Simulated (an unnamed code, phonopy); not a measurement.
Records of electronic-structure calculations.

### KCl (Sylvite, Fm-3m): thermal expansion from first principles

It takes space group Fm-3m (No. 225, cubic). The conventional cell has a = 6.077 Å, b = 6.077 Å, c = 6.077 Å, α = 90.00°, β = 90.00°, γ = 90.00°. K has 6 Cl at 3.04 Å nearest. Cl has 6 K at 3.04 Å nearest. Farther neighbours and most contacts between anions are not listed.

```xyz
2
Lattice="0.0000 3.0385 3.0385 3.0385 0.0000 3.0385 3.0385 3.0385 0.0000" Properties=species:S:1:pos:R:3 pbc="T T T"
K     0.0000    0.0000    0.0000
Cl    3.0385    3.0385    3.0385
```

```yaml
method: DFT LDA, scalar-relativistic, plane waves, PAW
program: the unnamed code and phonopy 4.10.0
settings_of_one_run: cutoff 487.2 eV, 4×4×4 k-mesh, fixed occupations, highest temperature 800 K, menu sort converge, 4×4×4 q-mesh
cost: 9 runs, 15 min in all on 4 threads of Arm Neoverse V2, shared host (the runs of this entry)
notes: The program’s warnings: thermal expansion settings.
settings_of_these_figures: LDA, 487.2 eV, k 4×4×4, q 4×4×4
volume_expansion_coefficient_at_298_k: 108.6 1e-6/K
c_p_at_298_k: 25.43 J/mol-atom/K
entropy_at_298_k: 40.40 J/mol-atom/K
isothermal_bulk_modulus_at_298_k: 20.14 GPa
grueneisen_parameter_at_298_k: 1.576
volume_at_298_k: 28.94 Å³/atom
principal_linear_expansion_coefficients_at_298_k: 36.21, 36.21, 36.21 1e-6/K
```

Near room temperature KCl (Sylvite) expands by 109 × 10⁻⁶/K in volume by LDA, with C_P = 25.4 J/(mol K) per mole of atoms and B_T = 20.1 GPa. Between 298.15 and 800 K the bulk modulus falls by 46 % and the Grüneisen parameter grows; in this range the quasi-harmonic approximation, which lacks anharmonicity at fixed volume, tends to overshoot.

[Logs are printed without paths, hosts, clocks, repeated set-up lines and the standing remarks that a program may print on its own settings, such as how far it seeks lower states.]

[Hosts, paths, dates, database ids (printed as entryN), source tags and the programs' standing remarks are cut or masked in the printed files.]

[A step with changed settings may run another functional than the one named; its input shows which.]
